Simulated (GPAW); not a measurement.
# O K-edge XANES of O on a N site in YN, part 2 of 3

What would an atomic-resolution core-loss or X-ray measurement see at and around this defect? System: O on a N site in YN.

GPAW 26.7.0; X-ray absorption from dipole matrix elements to empty bands, plane-wave PAW PBE.

So far. Step 3 (The field without a hole): The mesh shows no gap, so the system is treated as a metal and the core electron is put at the Fermi level (neutral cell).

### Step 5. Spectrum with XCH, O atom 9

The holes are 6.9 Å apart. In GPAW the data set carries the hole's charge, so charge=0 means a charged cell and charge=-1 a neutral one. The excited electron is kept in the cell, where it fills the lowest empty states and screens the hole. After the field has converged, empty bands are computed with the density fixed and the dipole matrix elements are summed.

The absorber has 5 Y at 2.46 Å and 1 Y at 2.47 Å (octahedral; the defect atom itself).

File xas.py:

```python
import numpy as np
from ase import Atoms
from ase.parallel import parprint, paropen
from gpaw import GPAW, PW, FermiDirac, Mixer, MixerDif, setup_paths
from gpaw.test import gen
setup_paths.insert(0, '.')
gen('O', name='fch1s', xcname='PBE', corehole=(1, 0, 1), write_xml=True)
from gpaw.mpi import world
world.barrier()

atoms = Atoms('Y8ON7',
    cell=[[0, 4.877, 4.877],
     [4.877, 0, 4.877],
     [4.877, 4.877, 0]],
    scaled_positions=[[0.0010942, 0.9991764, 0.9988592],
     [0.9975612, 0.9968068, 0.5019593],
     [0.9985891, 0.5013682, 0.9971549],
     [0.5031992, 0.9967971, 0.9965381],
     [0.9981098, 0.5018687, 0.5020767],
     [0.5033432, 0.9968279, 0.5012221],
     [0.5037535, 0.5027282, 0.9959295],
     [0.5008054, 0.499443, 0.4990165],
     [0.2511687, 0.2489845, 0.2491079],
     [0.2507739, 0.2495057, 0.7490105],
     [0.2505829, 0.749335, 0.2492806],
     [0.7506067, 0.2495763, 0.2491291],
     [0.250604, 0.7494628, 0.7491862],
     [0.7506595, 0.2495521, 0.7491481],
     [0.7508431, 0.7493851, 0.2491304],
     [0.7510807, 0.7490679, 0.7490042]],
    magmoms=[0.0, 0.0, 0.0, 0.0, 0.0, 0.0, 0.0, 0.0, 0.5, 0.0, 0.0, 0.0, 0.0, 0.0, 0.0, 0.0],
    pbc=True)
atoms.calc = calc = GPAW(legacy_gpaw=True, mode=PW(450, force_complex_dtype=True), xc='PBE', setups={8: 'fch1s'},
    kpts={'size': (3, 3, 3), 'gamma': True}, occupations=FermiDirac(0.1),
    charge=-1, mixer=MixerDif(0.05, 8, 50), maxiter=150,
    convergence={'density': 0.0001, 'eigenstates': 1e-6}, txt='scf.txt')
energy = atoms.get_potential_energy() + calc.get_reference_energy()
ef = calc.get_fermi_level()
out = dict(energy=energy, fermi=ef, forces=atoms.get_forces().tolist(), magmoms=atoms.get_magnetic_moments().tolist())
parprint(f'all-electron energy {energy:.4f} eV, Fermi level {ef:.4f} eV')
ev = np.array([[calc.get_eigenvalues(k, s) for k in range(len(calc.get_ibz_k_points()))] for s in range(calc.get_number_of_spins())])
out['homo'], out['lumo'], out['counts'] = ev[ev < ef].max(), ev[ev > ef].min(), sorted(set((ev < ef).sum((0, 2)).tolist()))
out['filled'] = (ev[:, 0] < ef).sum(1).tolist()

from ase.units import Ha
from gpaw.xas import dipole_matrix_elements
nb = int(calc.get_number_of_electrons() / 2) + 150
top, nb = nb, nb + 8 + nb // 12
nscf = calc.fixed_density(kpts={'size': (4, 4, 4), 'gamma': True}, nbands=nb,
    convergence={'bands': top, 'eigenstates': 5e-3}, maxiter=60, txt='nscf.txt')
cell = atoms.cell.array
ops = [cell.T @ U.T @ np.linalg.inv(cell.T) for U in nscf.wfs.kd.symmetry.op_scc]
E = np.arange(-6, 28, 0.1)
fwhm = np.interp(E, [4, 25], [0.9, 3.5])
Y, X, zero, highest = 0, 0, 1e9, 1e9
for spin in range(nscf.get_number_of_spins()):
    wfs = nscf.wfs
    mine = wfs.bd.get_slice()  # this rank's bands
    A = dipole_matrix_elements(wfs.setups[8])
    eps = np.zeros((wfs.kd.nibzkpts, nb))
    d = np.zeros((3, A.shape[1], wfs.kd.nibzkpts, nb), complex)
    for kpt in wfs.kpt_u:
        if kpt.s == spin and 8 in kpt.P_ani:
            eps[kpt.k, mine] = kpt.eps_n * Ha
            d[:, :, kpt.k, mine] = (kpt.weight * wfs.nspins / 2) ** 0.5 * np.inner(A, kpt.P_ani[8])
    world.sum(eps)
    world.sum(d)
    T = np.einsum('amkn,bmkn->abkn', d, d.conj()).real
    T = sum(np.einsum('ai,ijkn,bj->abkn', R, T, R) for R in ops) / len(ops)
    empty = eps > ef
    zero, highest = min(zero, eps[empty].min()), min(highest, eps[:, top - 1].min())
    lines = [(eps, T, empty)] if spin == 0 else lines + [(eps, T, empty)]
for eps, T, empty in lines:
    f = np.einsum('aakn->akn', T).reshape(3, -1)
    x = eps.ravel() - zero
    w = np.interp(x, E, fwhm) / 2.35482
    g = np.exp(-0.5 * ((E[:, None] - x) / w) ** 2) / (w * (2 * np.pi) ** 0.5)
    Y = Y + (f * empty.ravel()) @ g.T
    X = X + (f * ~empty.ravel()) @ g.T
out.update(E=E.round(2).tolist(), xas=Y.tolist(), xes=X.tolist(), zero=zero, valid=highest - zero, nk=len(eps), nb=nb)
for i in range(0, len(E), 10):
    parprint(f'{E[i]:7.2f}', *(f'{v:10.3e}' for v in Y[:, i]))
import json
with paropen('out.json', 'w') as f:
    json.dump(out, f)
```

Run with:

```
OMP_NUM_THREADS=1 mpirun -n 4 gpaw python xas.py
```

Numbers of over 12 decimals in the logs are rounded to 6 here.

What it wrote:

```text
Input parameters:
  charge: -1
  convergence: {density: 0.0001,
                eigenstates: 1e-06}
  kpts: {gamma: True,
         size: (3, 3, 3)}
  maxiter: 150
  mixer: {backend: pulay,
          beta: 0.05,
          method: difference,
          nmaxold: 8,
          weight: 50}
  mode: {ecut: 450.000000,
         force_complex_dtype: True,
         name: pw}
  occupations: {fixmagmom: False,
                name: fermi-dirac,
                width: 0.1}
  setups: {8: fch1s}
  xc: PBE

Initialize ...

[... PAW data sets ...]

Reference energy: -748589.175360  # eV

Spin-polarized calculation.
Initial magnetic moment: 0.500000

[... convergence settings ...]
Symmetries present (total): 1
  [... symmetry matrices ...]

27 k-points: 3 x 3 x 3 Monkhorst-Pack grid
14 k-points in the irreducible part of the Brillouin zone
       k-points in crystal coordinates                weights
   0:     0.00000000    0.00000000    0.00000000          1/27
   1:     0.00000000    0.00000000    0.33333333          2/27
   2:     0.00000000    0.33333333   -0.33333333          2/27
   3:     0.00000000    0.33333333    0.00000000          2/27
   4:     0.00000000    0.33333333    0.33333333          2/27
   5:     0.33333333   -0.33333333   -0.33333333          2/27
   6:     0.33333333   -0.33333333    0.00000000          2/27
   7:     0.33333333   -0.33333333    0.33333333          2/27
   8:     0.33333333    0.00000000   -0.33333333          2/27
   9:     0.33333333    0.00000000    0.00000000          2/27
          ...
  13:     0.33333333    0.33333333    0.33333333          2/27

Wave functions: Plane wave expansion
  Cutoff energy: 450.000 eV
  Number of coefficients (min, max): 5000, 5032
  Pulay-stress correction: 0.000000 eV/Ang^3 (de/decut=0.000000)
  Using FFTW library
  Wavefunction extrapolation:
    Improved wavefunction reuse through dual PAW basis

Occupation numbers: Fermi-Dirac:
  width: 0.1000  # eV

Eigensolver
   Davidson(niter=2)

Densities:
  Coarse grid: 35*35*35 grid
  Fine grid: 70*70*70 grid
  Total Charge: 0.000000

Density mixing:
  Method: difference
  Backend: pulay
  Linear mixing parameter: 0.05
  old densities: 8
  Width of damping distribution: 1.1
  Damping of long wavelength oscillations: 50

[... Hamiltonian set-up ...]
Number of atoms: 16
Number of atomic orbitals: 136
Number of bands in calculation: 83
Number of valence electrons: 130
Bands to converge: occupied

... initialized

Initializing position-dependent things.

Density initialized from atomic densities
Creating initial wave functions:
  83 bands from LCAO basis set

                      Y

                        Y
                Y     N     Y

               N     Y
                N     Y

         N     Y     N     Y
             N

               N
       O

Atomic positions and initial magnetic moments

Positions:
   0 Y      9.744420    4.876773    4.878320    ( 0.0000,  0.0000,  0.0000)
   1 Y      7.309482    7.313161    9.726533    ( 0.0000,  0.0000,  0.0000)
   2 Y      7.308297    9.733243    7.315292    ( 0.0000,  0.0000,  0.0000)
   3 Y      9.721496    7.314219    7.315482    ( 0.0000,  0.0000,  0.0000)
   4 Y      4.896242    7.316410    7.315395    ( 0.0000,  0.0000,  0.0000)
   5 Y      7.305990    4.899265    7.316334    ( 0.0000,  0.0000,  0.0000)
   6 Y      7.308954    7.313954    4.908611    ( 0.0000,  0.0000,  0.0000)
[...]
13 N      4.870661    7.314562    4.878032    ( 0.0000,  0.0000,  0.0000)
  14 N      4.869760    4.876871    7.316613    ( 0.0000,  0.0000,  0.0000)
  15 N      7.306098    7.315914    7.316225    ( 0.0000,  0.0000,  0.0000)

Unit cell:
           periodic     x           y           z      points  spacing
  1. axis:    yes    0.000000    4.877000    4.877000    35     0.1609
  2. axis:    yes    4.877000    0.000000    4.877000    35     0.1609
[...]
iter:  16  -148.425974c  -4.81  -3.55    -0.0036
iter:  17  -148.425936c  -5.40  -3.78    -0.0039
iter:  18  -148.426058c  -5.03  -3.79    -0.0041
iter:  19  -148.425927c  -5.17  -3.59    -0.0041
iter:  20  -148.425923c  -6.26c -4.43c   -0.0042

Converged after 20 iterations.

Dipole moment: (2.806847, 1.825700, 1.634038) |e|*Ang

Total magnetic moment: (0.000000, 0.000000, -0.004170)
Local magnetic moments:
   0 Y  ( 0.000000,  0.000000, -0.000154)
   1 Y  ( 0.000000,  0.000000,  0.002666)
   2 Y  ( 0.000000,  0.000000,  0.002753)
   3 Y  ( 0.000000,  0.000000,  0.002719)
   4 Y  ( 0.000000,  0.000000,  0.002674)
   5 Y  ( 0.000000,  0.000000,  0.002748)
   6 Y  ( 0.000000,  0.000000,  0.002636)
   7 Y  ( 0.000000,  0.000000, -0.000154)
   8 O  ( 0.000000,  0.000000, -0.135929)
   9 N  ( 0.000000,  0.000000,  0.000412)
  10 N  ( 0.000000,  0.000000,  0.000421)
  11 N  ( 0.000000,  0.000000,  0.000415)
  12 N  ( 0.000000,  0.000000,  0.000469)
  13 N  ( 0.000000,  0.000000,  0.000473)
  14 N  ( 0.000000,  0.000000,  0.000464)
  15 N  ( 0.000000,  0.000000,  0.001881)

Energy contributions relative to reference atoms: (reference = -748589.175360)

Kinetic:        +85.997252
Potential:      -83.522387
External:        +0.000000
XC:            -148.105214
Entropy (-ST):   -0.103139
Local:           -2.744005
SIC:             +0.000000
--------------------------
Free energy:   -148.477493
Extrapolated:  -148.425923

Spin contamination: 0.408213 electrons
Showing only first 2 kpts
                      Up                     Down
 Kpt  Band  Eigenvalues  Occupancy  Eigenvalues  Occupancy
  0    63      8.67106    1.00000      8.67078    1.00000
  0    64      8.69467    1.00000      8.70114    1.00000
  0    65      8.69490    1.00000      8.70122    1.00000
  0    66      8.69592    1.00000      8.70213    1.00000

  1    63      7.93423    1.00000      7.93510    1.00000
  1    64      9.77732    0.96389      9.75461    0.97101
  1    65     10.05778    0.61772     10.05876    0.61539
  1    66     10.05950    0.61365     10.06055    0.61115

Fermi level: 10.10576

No gap
No difference between direct/indirect transitions

Forces in eV/Ang:
  0 Y     0.02431   -0.00779   -0.01172
  1 Y    -0.01362    0.02109   -1.41336
  2 Y    -0.00019   -1.47031    0.01428
  3 Y    -1.43184    0.01037    0.01543
  4 Y     1.40975   -0.00610    0.01375
  5 Y     0.01341    1.43811    0.00796
  6 Y    -0.01235    0.01646    1.37186
[...]
13 N    -0.00688   -0.00018   -0.00350
 14 N    -0.00137   -0.00334   -0.00535
 15 N     0.02039   -0.00796    0.00017
Scalar-relativistic atomic PBE calculation for O (Oxygen, Z=8)
Core hole in 1s state (1s occupation: 1.0)
300 radial gridpoints.
|------------------------------------------------|
|------------------------------------------------|
[... the atom generator's iteration count ...]

Energy contributions:
-------------------------
Kinetic:      +54.482386
XC:            -6.221029
Potential:   -102.872811
-------------------------
Total:        -54.611454

state      eigenvalue         ekin         rmax
-----------------------------------------------
1s^1.0 :   -21.894578    30.998381        0.126
2s^2.0 :    -1.608483     4.112072        0.796
2p^4.0 :    -1.062351     3.814965        0.685
-----------------------------------------------
(units: Bohr and Hartree)

Generating PAW setup
Kinetic energy of the core from tauc = 31.023928
Cutoffs:
rc(s)=1.300
rc(p)=1.130
rc(d)=1.170
rc(vbar)=1.300
rc(comp)=1.260
rc(nct)=1.300

Kinetic energy of the core states: 30.998381
Charge: 1.0
Core electrons: 1.0
Valence electrons: 6.0
Pseudo-core charge: 0.000187
Shape function alpha=6.299
Pseudo-electron charge 5.288669
state    eigenvalue         norm
--------------------------------
2s(2) :    -1.608483     1.066038
*s    :    -0.608483
2p(4) :    -1.062351     0.789101
*p    :    -0.062351
*d    :     0.000000
--------------------------------

Diagonalizing with gridspacing h=0.050

state   all-electron     PAW
-------------------------------
2s:      -1.608483    -1.609927
2p:      -1.062351    -1.068630
*d:                   -0.061610
*f:                   -0.013338
-------------------------------
all-electron energy -748737.6013 eV, Fermi level 10.1058 eV
  -6.00  1.582e-59  1.545e-59  1.614e-59
  -5.00  3.741e-43  3.649e-43  3.819e-43
  -4.00  9.711e-30  9.457e-30  9.929e-30
  -3.00  2.852e-19  2.769e-19  2.923e-19
  -2.00  1.009e-11  9.768e-12  1.037e-11
  -1.00  4.962e-07  4.807e-07  5.095e-07
  -0.00  6.043e-05  5.899e-05  6.165e-05
[...]
25.00  7.504e-05  7.560e-05  7.458e-05
  26.00  5.226e-05  5.279e-05  5.182e-05
  27.00  4.973e-05  5.017e-05  4.936e-05
```

Run time: 13 min. Hardware: 4 MPI ranks of Arm Neoverse V1, shared host; peak memory 1.1 GiB.

The O K spectrum, O atom 9, excited-electron core hole (neutral cell) (energy from the lowest empty level; intensity scaled to a mean of 1 over the first 20 eV):

```csv
E (eV),intensity
-2.0,0.00
-1.5,0.00
-1.0,0.00
-0.5,0.09
0.0,0.52
0.5,1.18
1.0,1.35
1.5,1.43
2.0,1.87
2.5,2.38
3.0,2.42
3.5,1.93
4.0,1.44
4.5,1.00
5.0,0.99
5.5,1.09
6.0,1.40
6.5,1.87
7.0,1.84
7.5,1.30
8.0,0.97
8.5,0.77
9.0,0.60
9.5,0.62
10.0,0.78
10.5,0.86
11.0,0.78
11.5,0.61
12.0,0.47
12.5,0.42
13.0,0.42
13.5,0.45
14.0,0.45
14.5,0.41
15.0,0.33
15.5,0.27
16.0,0.28
16.5,0.38
17.0,0.54
17.5,0.72
18.0,0.87
18.5,1.00
19.0,1.13
19.5,1.30
20.0,1.49
20.5,1.68
21.0,1.82
21.5,1.88
22.0,1.87
22.5,1.77
23.0,1.59
23.5,1.35
24.0,1.08
24.5,0.84
25.0,0.65
25.5,0.52
26.0,0.45
26.5,0.43
27.0,0.43
27.5,0.45
```

Main maxima below 24 eV (height): 2.8 eV (2.49), 6.7 eV (1.95), 10.5 eV (0.86) and 21.7 eV (1.89). A K edge sees empty p states; the first features are O p mixed into the empty d states of the Y neighbours, and the broad ones above probably into the cations' higher empty bands.

The total-energy difference is 530.64 eV. The functional leaves an error of a few eV in such absolute values.

### Step 6. Reference energy of the cell

The absorbing element, whose data set is made anew, changes for the next run, so it gets a reference energy of its own.

File scf.py:

```python
import numpy as np
from ase import Atoms
from ase.parallel import parprint, paropen
from gpaw import GPAW, PW, FermiDirac, Mixer, MixerDif, setup_paths
from gpaw.test import gen
setup_paths.insert(0, '.')
gen('N', name='nch1s', xcname='PBE', corehole=(1, 0, 0), write_xml=True)
from gpaw.mpi import world
world.barrier()

atoms = Atoms('Y8ON7',
    cell=[[0, 4.877, 4.877],
     [4.877, 0, 4.877],
     [4.877, 4.877, 0]],
    scaled_positions=[[0.0010942, 0.9991764, 0.9988592],
     [0.9975612, 0.9968068, 0.5019593],
     [0.9985891, 0.5013682, 0.9971549],
     [0.5031992, 0.9967971, 0.9965381],
     [0.9981098, 0.5018687, 0.5020767],
     [0.5033432, 0.9968279, 0.5012221],
     [0.5037535, 0.5027282, 0.9959295],
     [0.5008054, 0.499443, 0.4990165],
     [0.2511687, 0.2489845, 0.2491079],
     [0.2507739, 0.2495057, 0.7490105],
     [0.2505829, 0.749335, 0.2492806],
     [0.7506067, 0.2495763, 0.2491291],
     [0.250604, 0.7494628, 0.7491862],
     [0.7506595, 0.2495521, 0.7491481],
     [0.7508431, 0.7493851, 0.2491304],
     [0.7510807, 0.7490679, 0.7490042]],
    magmoms=[0.0, 0.0, 0.0, 0.0, 0.0, 0.0, 0.0, 0.0, 0.5, 0.0, 0.0, 0.0, 0.0, 0.0, 0.0, 0.0],
    pbc=True)
atoms.calc = calc = GPAW(legacy_gpaw=True, mode=PW(450, force_complex_dtype=True), xc='PBE', setups={9: 'nch1s'},
    kpts={'size': (3, 3, 3), 'gamma': True}, occupations=FermiDirac(0.1),
    charge=0, mixer=MixerDif(0.05, 8, 50), maxiter=150,
    convergence={'density': 0.0001, 'eigenstates': 1e-6}, txt='scf.txt')
energy = atoms.get_potential_energy() + calc.get_reference_energy()
ef = calc.get_fermi_level()
out = dict(energy=energy, fermi=ef, forces=atoms.get_forces().tolist(), magmoms=atoms.get_magnetic_moments().tolist())
parprint(f'all-electron energy {energy:.4f} eV, Fermi level {ef:.4f} eV')
ev = np.array([[calc.get_eigenvalues(k, s) for k in range(len(calc.get_ibz_k_points()))] for s in range(calc.get_number_of_spins())])
out['homo'], out['lumo'], out['counts'] = ev[ev < ef].max(), ev[ev > ef].min(), sorted(set((ev < ef).sum((0, 2)).tolist()))
out['filled'] = (ev[:, 0] < ef).sum(1).tolist()
import json
with paropen('out.json', 'w') as f:
    json.dump(out, f)
```

Run with:

```
OMP_NUM_THREADS=1 mpirun -n 4 gpaw python scf.py
```

What it wrote:

```text
Input parameters:
  convergence: {density: 0.0001,
                eigenstates: 1e-06}
  kpts: {gamma: True,
         size: (3, 3, 3)}
  maxiter: 150
  mixer: {backend: pulay,
          beta: 0.05,
          method: difference,
          nmaxold: 8,
          weight: 50}
  mode: {ecut: 450.000000,
         force_complex_dtype: True,
         name: pw}
  occupations: {fixmagmom: False,
                name: fermi-dirac,
[...]
2s(2) :    -0.682897     1.073459
*s    :     0.317103
2p(3) :    -0.260504     0.953429
*p    :     0.739496
*d    :     0.000000
--------------------------------

Diagonalizing with gridspacing h=0.050

state   all-electron     PAW
-------------------------------
2s:      -0.682897    -0.683965
2p:      -0.260504    -0.262602
*d:                    0.047814
*f:                    0.075943
-------------------------------
all-electron energy -749268.2455 eV, Fermi level 9.8612 eV
[key lines of the parts left out:]
Converged after 17 iterations.
Dipole moment: (3.432729, 2.447356, 2.255353) |e|*Ang
Free energy:   -124.311407
Fermi level: 9.86117
```

Elapsed: 2.6 min, on 4 MPI ranks; peak memory 0.58 GiB.

Reference energy: -749268.245 eV with the cores included.

(Continued in part 3 of 3.)

[Banner, clock and machine lines of the logs are left out without a mark of their own.]

[Logs are printed without paths, hosts, clocks, repeated set-up lines and the standing remarks that a program may print on its own settings, such as how far it seeks lower states.]

[Hosts, paths, dates, database ids (printed as entryN), source tags and the programs' standing remarks are cut or masked in the printed files.]

[Lists of maxima count a maximum above −3 eV only where it reaches 4 % of the highest in the window and stands out from its surroundings by 2 % of it (1.5 % where it reaches 55 %); shoulders and weaker maxima are passed over, and of the rest the first, up to two pre-edge ones and the few strongest are named.]
